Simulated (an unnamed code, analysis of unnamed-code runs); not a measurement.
## The complex OV in C (Fd-3m) at charge 0

How does the lattice of C (Fd-3m) respond to OV at charge 0, and which states lie at the filling edge? The model is a cell of 64 host atoms with 1 site emptied and 1 O put on a site of the host.

Main program and level: unnamed code; plane-wave PAW DFT, r2SCAN; relaxation and single points of a defect supercell.

## (1) Set-up

The cell holds 63 atoms: 62 C and 1 O. Its edges and angles: a = 7.121 Å, b = 7.121 Å, c = 7.121 Å, α = 90.0°, β = 90.0°, γ = 90.0°. It derives from C (space group Fd-3m). Nearest the centre at fractional (0.500, 0.500, 0.500): C23 at 1.54 Å, C38 at 1.54 Å, C60 at 1.54 Å, O16 at 1.54 Å, C28 at 2.52 Å, C27 at 2.52 Å, C19 at 2.52 Å, C12 at 2.52 Å.

The host's dielectric constants go in as inputs: 5.87 for the electrons alone, 5.87 with the ions, from a response run on this crystal (DFPT, PBEsol) at that run's own cell.

The cell's shortest repeat is 7.1 Å.

Spin is on, and the cell's moment is fixed at 2 μB.

## (2) Relaxing the atoms, r2SCAN

Random displacements of about 0.05 Å break the site symmetry at the start, so that the relaxation can reach a distorted minimum if there is one. Forces are taken at the zone centre alone. The moment is locked at 2 μB to get this spin state; other moments, where tried, are runs of their own.

q0_M2.relax_smeared/input.yaml reads:

```yaml
crystal:
  lattice:
    - [7.1205178, 0.0, 0.0]
    - [0.0, 7.1205178, 0.0]
    - [0.0, 0.0, 7.1205178]
  atoms:
    - { symbol: C, position: [0.0, 0.0, 0.0] }
    - { symbol: C, position: [0.0, 0.25, 0.25] }
    - { symbol: C, position: [0.25, 0.0, 0.25] }
    - { symbol: C, position: [0.25, 0.25, 0.0] }
    - { symbol: C, position: [0.125, 0.125, 0.125] }
    - { symbol: C, position: [0.125, 0.375, 0.375] }
    - { symbol: C, position: [0.375, 0.125, 0.375] }
    - { symbol: C, position: [0.375, 0.375, 0.125] }
    - { symbol: C, position: [0.0, 0.0, 0.5] }
    - { symbol: C, position: [0.0, 0.25, 0.75] }
    - { symbol: C, position: [0.25, 0.0, 0.75] }
    - { symbol: C, position: [0.25, 0.25, 0.5] }
    - { symbol: C, position: [0.125, 0.125, 0.625] }
    - { symbol: C, position: [0.125, 0.375, 0.875] }
    - { symbol: C, position: [0.375, 0.125, 0.875] }
    - { symbol: O, position: [0.375, 0.375, 0.625] }
    - { symbol: C, position: [0.0, 0.5, 0.0] }
    - { symbol: C, position: [0.0, 0.75, 0.25] }
    - { symbol: C, position: [0.25, 0.5, 0.25] }
    - { symbol: C, position: [0.25, 0.75, 0.0] }
    - { symbol: C, position: [0.125, 0.625, 0.125] }
    - { symbol: C, position: [0.125, 0.875, 0.375] }
    - { symbol: C, position: [0.375, 0.625, 0.375] }
    - { symbol: C, position: [0.375, 0.875, 0.125] }
    - { symbol: C, position: [0.0, 0.5, 0.5] }
    - { symbol: C, position: [0.0, 0.75, 0.75] }
    - { symbol: C, position: [0.25, 0.5, 0.75] }
    - { symbol: C, position: [0.25, 0.75, 0.5] }
    - { symbol: C, position: [0.125, 0.625, 0.625] }
    - { symbol: C, position: [0.125, 0.875, 0.875] }
    - { symbol: C, position: [0.375, 0.625, 0.875] }
    - { symbol: C, position: [0.375, 0.875, 0.625] }
    - { symbol: C, position: [0.5, 0.0, 0.0] }
    - { symbol: C, position: [0.5, 0.25, 0.25] }
    - { symbol: C, position: [0.75, 0.0, 0.25] }
    - { symbol: C, position: [0.75, 0.25, 0.0] }
    - { symbol: C, position: [0.625, 0.125, 0.125] }
    - { symbol: C, position: [0.625, 0.375, 0.375] }
    - { symbol: C, position: [0.875, 0.125, 0.375] }
    - { symbol: C, position: [0.875, 0.375, 0.125] }
    - { symbol: C, position: [0.5, 0.0, 0.5] }
    - { symbol: C, position: [0.5, 0.25, 0.75] }
    - { symbol: C, position: [0.75, 0.0, 0.75] }
    - { symbol: C, position: [0.75, 0.25, 0.5] }
    - { symbol: C, position: [0.625, 0.125, 0.625] }
    - { symbol: C, position: [0.625, 0.375, 0.875] }
    - { symbol: C, position: [0.875, 0.125, 0.875] }
    - { symbol: C, position: [0.875, 0.375, 0.625] }
    - { symbol: C, position: [0.5, 0.5, 0.0] }
    - { symbol: C, position: [0.5, 0.75, 0.25] }
    - { symbol: C, position: [0.75, 0.5, 0.25] }
    - { symbol: C, position: [0.75, 0.75, 0.0] }
    - { symbol: C, position: [0.625, 0.625, 0.125] }
    - { symbol: C, position: [0.625, 0.875, 0.375] }
    - { symbol: C, position: [0.875, 0.625, 0.375] }
    - { symbol: C, position: [0.875, 0.875, 0.125] }
    - { symbol: C, position: [0.5, 0.75, 0.75] }
    - { symbol: C, position: [0.75, 0.5, 0.75] }
    - { symbol: C, position: [0.75, 0.75, 0.5] }
    - { symbol: C, position: [0.625, 0.625, 0.625] }
    - { symbol: C, position: [0.625, 0.875, 0.875] }
    - { symbol: C, position: [0.875, 0.625, 0.875] }
    - { symbol: C, position: [0.875, 0.875, 0.625] }
  host:
    repeats: [2, 2, 2]
    atoms:
      - { symbol: C, position: [0.0, 0.0, 0.0] }
      - { symbol: C, position: [0.0, 0.5, 0.5] }
      # ... 6 more atoms of the perfect host
basis:
  ecutwfc: 500
  xc_grid: 2
hamiltonian:
  xc: r2scan
kpoints:
  mp_grid: { grid: [1, 1, 1] }
magnetization:
  spin_polarized: true
  initial_magnetization: 2
  spin_locking: { lock_magnetization: hard }
scf:
  occupations: { method: fermi_dirac, width: 0.01 }
  max_iter: 100
output:
  forces: true
  charged_corrections:
    epsilon: 5.87
    static_epsilon: 5.87
    defect_position: [0.5, 0.5, 0.5]
relax:
  f_tol: 0.01
  max_steps: 80
  random_displacement: { amplitude: 0.05, seed: 1697 }
checkpoint:
  write: "../q0_M2.relax_smeared.run"
  compress: false
  write_wavefunctions: true
  write_every: 100000
```

Launch:

```bash
dft run input.yaml --threads 4 --pin off --max-ram 8478MiB --backend cpu --events-out ev --progress --plain --runs-dir out
```

Numbers of over 12 decimals in the logs are rounded to 6 here.

What it wrote:

```text
[... repeated set-up lines and file paths are left out, and long positions are rounded to six places ...]
Warning: This run holds its total moment fixed (magnetization.spin_locking.lock_magnetization: hard) and mixes its density by anderson or broyden (scf.mixing.algorithm, typed or taken by auto). [...]
Engine: dft, aarch64-unknown-linux-gnu
Pseudopotentials: kind: paw
Pseudopotential: C, paw, valence charge 4, recommended cutoff 500 eV (meta_gga), C.paw
Pseudopotential: O, paw, valence charge 6, recommended cutoff 500 eV (meta_gga), O.paw
Functional definition: r2SCAN
  parameter k0 = 0.174
  parameter k1 = 0.065
  parameter a1 = 4.9479
  exchange = r2scan_x(k0 = k0, k1 = k1, a1 = a1)
  correlation = r2scan_c
Crystal: 63 atoms, lattice volume = 361.023 Å³
Basis set: ecut = 500 eV, 9093 PW (Γ), exchange–correlation on 108×108×108 points (8 copies of the dense FFT grid, shifted against one another)
Bands: 191, of which v1, the nominal top of the filled ones, is band 127 counted from 1 (126 counted from 0)
Symmetry: 1 space group operations
k-points: 1
Non-local potential: C, projectors of the file, l = 0: 2, l = 1: 2, l = 2: 1
Non-local potential: O, projectors of the file, l = 0: 2, l = 1: 2, l = 2: 1
PAW form: soft (Blöchl's): semilocal exchange-correlation on the pseudo side does not see the compensation charge
PAW frozen core: C, regenerated for the run's functional (the file was generated under x = pbe(κ = 0.804, μ = 0.219515), c = pbe(β = 0.066725))
PAW frozen core: O, regenerated for the run's functional (the file was generated under x = pbe(κ = 0.804, μ = 0.219515), c = pbe(β = 0.066725))
PAW one-centre angular grid: C, 302 points (default); XC on 239 of its mesh's 2573 points in the sphere
PAW one-centre angular grid: O, 302 points (default); XC on 160 Gauss nodes
Initial density: superposition of atomic densities (chi_scale 0.1, normalization cell, long waves kept (reshape's long-wave potential 0.46 eV rms))
Starting moments: Σ|m| = 2 μB on 63 of 63 sites
Initial wavefunctions: pseudopotential atomic-orbital guess
Functional: x = r2scan, c = r2scan; τ floored in thin density (d = 2e-4 eV/Å³)
SCF iter   1: F=—  HF=-16157.830021 eV  |F-HF|=—  |Δ(HF+E_count)|=         —  Δρ=7.58e-2 (↑7.58e-2 ↓7.45e-2)  dr2=7.20e1  dr2_τ=3.99e0  dr2_m=5.81e-1  M=2.000 μB ∫|m|=2.002 μB  β_m=1.20  ethr=3.10e-3  ⟨swp⟩=6.0  Hψ=1512  notcnv=0  defer=96
preconditioner: auto → Resta (q_TF=auto, 2.573 Å⁻¹)  ε∞=4.0  [insulator: Δε(μ)=1.112 eV  Ē_g=18.092 eV  σ=0.010 eV  W_gap=1.00  n_scr=92 (ndim 8)  ℏωp=31.1 eV  f_vac=0.000  D(μ)=0.00/eV (n_scr^D=0)  ε∞_Penn≈4.0]
spin=Collinear: Resta preconditioning applied to the charge; magnetization (m = ρ↑ − ρ↓) channel mixes plain (no charge-response kernel on spin).
SCF iter   2: F=—  HF=-16151.733538 eV  |F-HF|=—  |Δ(HF+E_count)|=    6.10e0  Δρ=5.25e-2 (↑5.25e-2 ↓5.23e-2)  dr2=3.35e1  dr2_τ=1.70e-1  dr2_m=1.52e-2  M=2.000 μB ∫|m|=2.275 μB  β_m=1.20  ethr=3.10e-3  ⟨swp⟩=3.0  Hψ=713  notcnv=0  defer=114  κ⁻¹=1.0e0(r=1)
SCF iter   3: F=—  HF=-16147.296040 eV  |F-HF|=—  |Δ(HF+E_count)|=    4.44e0  Δρ=2.61e-2 (↑2.60e-2 ↓2.61e-2)  dr2=7.33e0  dr2_τ=4.99e-2  dr2_m=1.21e-2  M=2.000 μB ∫|m|=2.470 μB  β_m=1.20  ethr=3.10e-3  ⟨swp⟩=4.0  Hψ=654  notcnv=0  defer=115  κ⁻¹=1.4e-1(r=2)
SCF iter   4: F=—  HF=-16146.457522 eV  |F-HF|=—  |Δ(HF+E_count)|=   8.39e-1  Δρ=8.85e-3 (↑8.85e-3 ↓8.74e-3)  dr2=7.99e-1  dr2_τ=8.86e-3  dr2_m=2.96e-3  M=2.000 μB ∫|m|=2.447 μB  β_m=1.20  ethr=2.89e-3  ⟨swp⟩=4.0  Hψ=507  notcnv=0  defer=115  κ⁻¹=1.5e-2(r=3)
SCF iter   5: F=—  HF=-16146.459933 eV  |F-HF|=—  |Δ(HF+E_count)|=   2.41e-3  Δρ=3.65e-3 (↑3.42e-3 ↓3.65e-3)  dr2=1.08e-1  dr2_τ=1.76e-3  dr2_m=1.52e-3  M=2.000 μB ∫|m|=2.377 μB  β_m=1.20  ethr=3.15e-4  ⟨swp⟩=4.0  Hψ=726  notcnv=0  defer=115  κ⁻¹=2.2e-3(r=4)
SCF iter   6: F=—  HF=-16146.492347 eV  |F-HF|=—  |Δ(HF+E_count)|=   3.24e-2  Δρ=1.81e-3 (↑1.81e-3 ↓1.65e-3)  dr2=1.74e-2  dr2_τ=4.85e-4  dr2_m=2.90e-4  M=2.000 μB ∫|m|=2.391 μB  β_m=1.20  ethr=4.26e-5  ⟨swp⟩=3.0  Hψ=478  notcnv=0  defer=115  κ⁻¹=6.0e-4(r=5)
SCF iter   7: F=—  HF=-16146.506054 eV  |F-HF|=—  |Δ(HF+E_count)|=   1.37e-2  Δρ=8.84e-4 (↑8.84e-4 ↓8.64e-4)  dr2=4.04e-3  dr2_τ=1.16e-4  dr2_m=2.67e-5  M=2.000 μB ∫|m|=2.394 μB  β_m=1.20  ethr=6.85e-6  ⟨swp⟩=3.0  Hψ=543  notcnv=0  defer=115  κ⁻¹=8.1e-5(r=6)
SCF iter   8: F=—  HF=-16146.509066 eV  |F-HF|=—  |Δ(HF+E_count)|=   3.01e-3  Δρ=3.95e-4 (↑3.68e-4 ↓3.95e-4)  dr2=9.32e-4  dr2_τ=2.45e-5  dr2_m=8.03e-6  M=2.000 μB ∫|m|=2.394 μB  β_m=1.20  ethr=1.59e-6  ⟨swp⟩=3.0  Hψ=525  notcnv=0  defer=115  κ⁻¹=1.9e-5(r=7)
SCF iter   9: F=—  HF=-16146.509531 eV  |F-HF|=—  |Δ(HF+E_count)|=   4.65e-4  Δρ=8.00e-5 (↑7.32e-5 ↓8.00e-5)  dr2=3.97e-5  dr2_τ=8.76e-7  dr2_m=2.22e-6  M=2.000 μB ∫|m|=2.394 μB  β_m=1.20  ethr=3.67e-7  ⟨swp⟩=2.0  Hψ=639  notcnv=0  defer=115  κ⁻¹=2.6e-6(r=8)
SCF iter  10: F=—  HF=-16146.509558 eV  |F-HF|=—  |Δ(HF+E_count)|=   2.71e-5  Δρ=4.26e-5 (↑4.14e-5 ↓4.26e-5)  dr2=1.45e-5  dr2_τ=1.91e-7  dr2_m=9.26e-8  M=2.000 μB ∫|m|=2.394 μB  β_m=1.20  ethr=1.56e-8  ⟨swp⟩=2.0  Hψ=500  notcnv=0  defer=115  κ⁻¹=3.8e-7(r=8)
SCF iter  11: F=-16146.509583 eV  HF=-16146.509579 eV  |F-HF|=3.83e-6  |Δ(HF+E_count)|=   2.16e-5  Δρ=1.68e-5 (↑1.68e-5 ↓1.53e-5)  dr2=1.81e-6  dr2_τ=3.14e-8  dr2_m=5.75e-8  M=2.000 μB ∫|m|=2.393 μB  ethr=9.84e-10  ⟨swp⟩=2.5  Hψ=1120  notcnv=0
SCF 1 converged in 11 iterations: F = -16146.509583 eV  dr2 = 1.81e-6
  greatest PAW one-centre occupation: 0.875 electrons in one spin orbital (limit 2), on the O atom at site 15 (counted from 0), in its partial waves of l = 0
relax step   1: F+E_penalty+E_count = -16146.50958299 eV  Δ(F+E_penalty+E_count) = +0.000e0 eV  max|allowed force component| = 3.297e0 eV/Å  Δτ_max = 0.0000 Å  (11 SCF iters, dr2 threshold 2.50e-6 eV, accepted)
[... the SCF cycles and remarks between the steps are left out from here to the last step ...]
relax step   2: F+E_penalty+E_count = -16149.93502769 eV  Δ(F+E_penalty+E_count) = -3.425e0 eV  max|allowed force component| = 1.677e0 eV/Å  Δτ_max = 0.1545 Å  (8 SCF iters, dr2 threshold 1.00e-4 eV, accepted)
relax step   3: F+E_penalty+E_count = -16150.03598546 eV  Δ(F+E_penalty+E_count) = -1.010e-1 eV  max|allowed force component| = 1.725e0 eV/Å  Δτ_max = 0.1555 Å  (7 SCF iters, dr2 threshold 1.00e-4 eV, accepted)
relax step   4: F+E_penalty+E_count = -16150.60190221 eV  Δ(F+E_penalty+E_count) = -5.659e-1 eV  max|allowed force component| = 3.737e-1 eV/Å  Δτ_max = 0.1253 Å  (7 SCF iters, dr2 threshold 1.00e-4 eV, accepted)
relax step   5: F+E_penalty+E_count = -16150.62526292 eV  Δ(F+E_penalty+E_count) = -2.336e-2 eV  max|allowed force component| = 5.267e-2 eV/Å  Δτ_max = 0.0161 Å  (6 SCF iters, dr2 threshold 8.73e-6 eV, accepted)
relax step   6: F+E_penalty+E_count = -16150.62555890 eV  Δ(F+E_penalty+E_count) = -2.960e-4 eV  max|allowed force component| = 2.406e-2 eV/Å  Δτ_max = 0.0068 Å  (6 SCF iters, dr2 threshold 1.73e-7 eV, accepted)
SCF iter   1: F=—  HF=-16150.625647 eV  |F-HF|=—  |Δ(HF+E_count)|=         —  Δρ=9.99e-5 (↑9.68e-5 ↓9.99e-5)  dr2=5.84e-5  dr2_τ=4.97e-5  dr2_m=2.97e-7  M=2.000 μB ∫|m|=2.484 μB  β_m=1.20  ethr=2.49e-7  ⟨swp⟩=4.0  Hψ=887  notcnv=0  defer=117
SCF iter   2: F=—  HF=-16150.625647 eV  |F-HF|=—  |Δ(HF+E_count)|=   7.97e-8  Δρ=6.35e-5 (↑6.34e-5 ↓6.35e-5)  dr2=2.00e-5  dr2_τ=2.90e-7  dr2_m=7.17e-9  M=2.000 μB ∫|m|=2.484 μB  β_m=1.20  ethr=2.30e-8  ⟨swp⟩=2.0  Hψ=694  notcnv=0  defer=117  κ⁻¹=1.0e0(r=1)
SCF iter   3: F=—  HF=-16150.625647 eV  |F-HF|=—  |Δ(HF+E_count)|=   9.17e-8  Δρ=3.58e-5 (↑3.58e-5 ↓3.58e-5)  dr2=5.66e-6  dr2_τ=9.90e-8  dr2_m=1.06e-9  M=2.000 μB ∫|m|=2.484 μB  β_m=1.20  ethr=7.87e-9  ⟨swp⟩=2.0  Hψ=469  notcnv=0  defer=117  κ⁻¹=7.6e-2(r=2)
SCF iter   4: F=—  HF=-16150.625648 eV  |F-HF|=—  |Δ(HF+E_count)|=   6.56e-7  Δρ=1.38e-5 (↑1.38e-5 ↓1.38e-5)  dr2=9.21e-7  dr2_τ=1.95e-8  dr2_m=5.02e-10  M=2.000 μB ∫|m|=2.484 μB  β_m=1.20  ethr=2.23e-9  ⟨swp⟩=2.0  Hψ=519  notcnv=0  defer=117  κ⁻¹=6.6e-3(r=3)
SCF iter   5: F=-16150.625648 eV  HF=-16150.625648 eV  |F-HF|=4.27e-9  |Δ(HF+E_count)|=   1.75e-7  Δρ=2.91e-6 (↑2.89e-6 ↓2.91e-6)  dr2=5.37e-8  dr2_τ=5.47e-10  dr2_m=2.44e-10  M=2.000 μB ∫|m|=2.484 μB  ethr=3.94e-11  ⟨swp⟩=3.0  Hψ=1165  notcnv=0
SCF 7 converged in 5 iterations: F = -16150.625648 eV  dr2 = 5.37e-8
relax step   7: F+E_penalty+E_count = -16150.62564819 eV  Δ(F+E_penalty+E_count) = -8.928e-5 eV  max|allowed force component| = 2.169e-3 eV/Å  Δτ_max = 0.0019 Å  (5 SCF iters, accepted)
NSCF: frozen V_eff on 1 k-points
the band table was solved once a step of the walk had ended and its energy, with any forces and stress, was formed, with the checks that follow a solve (2026 applications of the Hamiltonian). They found nothing against the state; [...]
iter 1 solved again at ethr=2.11e-11 eV; its pass at ethr=3.10e-3 eV (dr2=5.36e-8 eV) is discarded
SCF iter   1: F=—  HF=-16150.625648 eV  |F-HF|=—  |Δ(HF+E_count)|=         —  Δρ=2.91e-6 (↑2.89e-6 ↓2.91e-6)  dr2=5.36e-8  dr2_τ=5.47e-10  dr2_m=2.44e-10  M=2.000 μB ∫|m|=2.484 μB  β_m=1.20  ethr=2.11e-11  ⟨swp⟩=1.0  Hψ=1062  notcnv=0
SCF iter   2: F=-16150.625648 eV  HF=-16150.625648 eV  |F-HF|=4.70e-9  |Δ(HF+E_count)|=   4.82e-9  Δρ=2.11e-6 (↑2.09e-6 ↓2.11e-6)  dr2=2.75e-8  dr2_τ=2.75e-10  dr2_m=1.07e-11  M=2.000 μB ∫|m|=2.484 μB  ethr=2.11e-11  ⟨swp⟩=3.0  Hψ=690  notcnv=0
SCF 8 converged in 2 iterations: F = -16150.625648 eV  dr2 = 2.75e-8
NSCF: frozen V_eff on 1 k-points
the band table was solved once a step of the walk had ended and its energy, with any forces and stress, was formed, with the checks that follow a solve (1393 applications of the Hamiltonian). They found nothing against the state; [...]
SCF converged after 2 iterations
Stability not checked: this state was not tested for a lower state beside it, because the mixer in use, unlike msr1, does not test its closes by its own steps (another_mixer; see scf.mixing.algorithm and scf.lower_state_search)
Magnetization: 2.0000 μB (128.0000 up, 126.0000 down)
Absolute magnetization: 2.4853 μB (∫|ρ↑−ρ↓|, with the PAW one-centre terms)
Spin contamination: 0.0252 ħ² per cell (⟨S²⟩ above its minimum at these occupations)
Per-site moments (μB) at R_I (Å): [(0.000739173, 0.636447), (-0.00270061, 0.634710), (-0.00269908, 0.634714), [... 60 left out ...]
Free energy (F): -16150.625648 eV
Harris-Foulkes:  -16150.625648 eV  (|F-HF|=4.70e-9)
Internal energy: -16150.625648 eV  (E = F + TS)
E sigma→0 (E₀):  -16150.625648 eV
Fermi energy:    15.217191 (↑ 15.217252, ↓ 14.724019) eV
--- Per-component energies (eV) ---
  E_band       = 897.466521
  E_kinetic    = 5910.763753
  E_local      = -4267.252687  (includes V_loc(G=0)·N_el)
  E_nonlocal   = 1678.498718
  E_hartree    = 1005.232602
  E_xc         = -3043.668745
  E_vxc        = -4209.752139  (∫ρ·V_xc dr)
  E_paw        = -6407.803788  (= ΣΔE_a)
  E_vpaw       = -448.767823  (= ΣTr[D̂ρ^β])
  E_aug_tail   = 0.001291  (compensation charges beyond the density's cutoff)
  E_vtau       = 223.509964  (kinetic-family band-sum trace: ∫τ·v_τ [+ j·A + Jᵃ·Aᵃ] dr)
  E_ewald      = -11024.828881
  E_core_change = -1.567913  (= ΣΔE_core)
  E_smearing   = -0.000000  (= −TS)
  E_closure    = -0.000000  (closes the sum)
  Σ components = -16150.625648   (vs F -16150.625648, Δ=0.00e0)
--- Forces (eV/Å), atoms counted from 1 ---
  atom   1  C      0.00004106     0.00009426    -0.00022944
  atom   2  C      0.00021586     0.00080319    -0.00079046
  [... 9 atoms left out ...]
  atom  12  C      0.00012417     0.00098213     0.00016967
  [... 3 atoms left out ...]
  atom  16  O      0.00208612     0.00154883    -0.00190391
  [... 2 atoms left out ...]
  atom  19  C     -0.00000407     0.00021980    -0.00028951
  [... 3 atoms left out ...]
  atom  23  C     -0.00070199     0.00067064    -0.00012592
  [... 3 atoms left out ...]
  atom  27  C      0.00013875     0.00024300    -0.00066559
  atom  28  C      0.00011933     0.00013313    -0.00046582
  [... 9 atoms left out ...]
  atom  38  C      0.00044252     0.00006776    -0.00082014
  [... 3 atoms left out ...]
  atom  42  C     -0.00053467     0.00104427    -0.00068005
  [... 7 atoms left out ...]
  atom  50  C     -0.00086366    -0.00035693     0.00022911
  [... 9 atoms left out ...]
  atom  60  C      0.00008468     0.00088803     0.00042011
  [... 3 atoms left out ...]
  max |Σ_I F_I| component: 3.94e-3 eV/Å
--- Band table (eV) ---
  k-point 0 ↑: bands = ["-12.2869", "-9.3563", "-7.4433", "-7.4433", [... 183 left out ...] "24.3412", "24.3449", "24.5110", "24.5285"]
  k-point 0 ↓: bands = ["-12.2612", "-9.3264", "-7.4229", "-7.4229", [... 183 left out ...] "24.3705", "24.3952", "24.5643", "24.5941"]
--- Relaxed structure (7 steps of the walk, 7 accepted, 0 SCFs on fresh bases) ---
  F+E_penalty+E_count = -16150.62564819 eV   max|allowed force component| = 2.169e-3 eV/Å
  atoms:
    - { symbol: C, position: [-0.000502, 0.000227, -5.812207361390971e-5] }
    - { symbol: C, position: [2.4799949048876827e-5, 0.250133, 0.250127] }
    [... 9 atoms left out ...]
    - { symbol: C, position: [0.244600, 0.245325, 0.498811] }
    [... 3 atoms left out ...]
    - { symbol: O, position: [0.363347, 0.364073, 0.636095] }
    [... 2 atoms left out ...]
    - { symbol: C, position: [0.252014, 0.501868, 0.251506] }
    [... 3 atoms left out ...]
    - { symbol: C, position: [0.366783, 0.635158, 0.365010] }
    [... 3 atoms left out ...]
    - { symbol: C, position: [0.244600, 0.501354, 0.754841] }
    - { symbol: C, position: [0.252013, 0.748662, 0.498301] }
    [... 9 atoms left out ...]
    - { symbol: C, position: [0.634428, 0.367507, 0.365009] }
    [... 3 atoms left out ...]
    - { symbol: C, position: [0.500632, 0.245323, 0.754843] }
    [... 7 atoms left out ...]
    - { symbol: C, position: [0.498340, 0.749720, 0.250447] }
    [... 9 atoms left out ...]
    - { symbol: C, position: [0.634428, 0.635160, 0.632660] }
    [... 3 atoms left out ...]
```

It took 59 s on 4 threads of Arm Neoverse V2, shared host; peak memory 0.93 GiB.

Relaxation path:

```tsv
step	energy less that of the first step (eV)	largest force component (eV/Å)
1	0.0000	3.2973
2	-3.4254	1.6769
3	-3.5264	1.7250
4	-4.0923	0.3737
5	-4.1157	0.0527
6	-4.1160	0.0241
7	-4.1161	0.0022
```

The atoms that moved most (Å, from the sites as typed, ahead of the random displacement, the mean shift of all atoms taken out):

```tsv
atom	dx	dy	dz	length
O16	-0.080	-0.080	0.080	0.138
C38	0.071	-0.055	-0.071	0.114
C60	0.071	0.071	0.055	0.114
C23	-0.055	0.071	-0.071	0.114
C42	0.008	-0.035	0.035	0.050
C12	-0.035	-0.035	-0.008	0.050
C27	-0.035	0.008	0.035	0.050
C58	-0.011	0.012	-0.018	0.024
```

The largest force component ends at 0.0022 eV/Å, within the tolerance of 0.01 eV/Å. The energy fell by 4.12 eV, counted from the randomly displaced start.

Neighbours of the ideal centre at the end:

```tsv
atom	distance (Å)
C38	1.652
C60	1.654
C23	1.658
O16	1.680
C44	2.493
C58	2.494
C34	2.496
C57	2.498
C19	2.500
C28	2.501
C51	2.510
C59	2.511
C50	2.514
```

(Part 1 of 2 ends here.)

[Logs are printed without paths, hosts, clocks, repeated set-up lines and the standing remarks that a program may print on its own settings, such as how far it seeks lower states.]

[Hosts, paths, dates, database ids (printed as entryN), source tags and the programs' standing remarks are cut or masked in the printed files.]

[A defect's name tells the site on which it was built; relaxed atoms can leave that site.]

[For some hosts the program warned that the k-mesh of the response run may be too coarse for force constants and the static dielectric constant; such warnings are not shown here.]
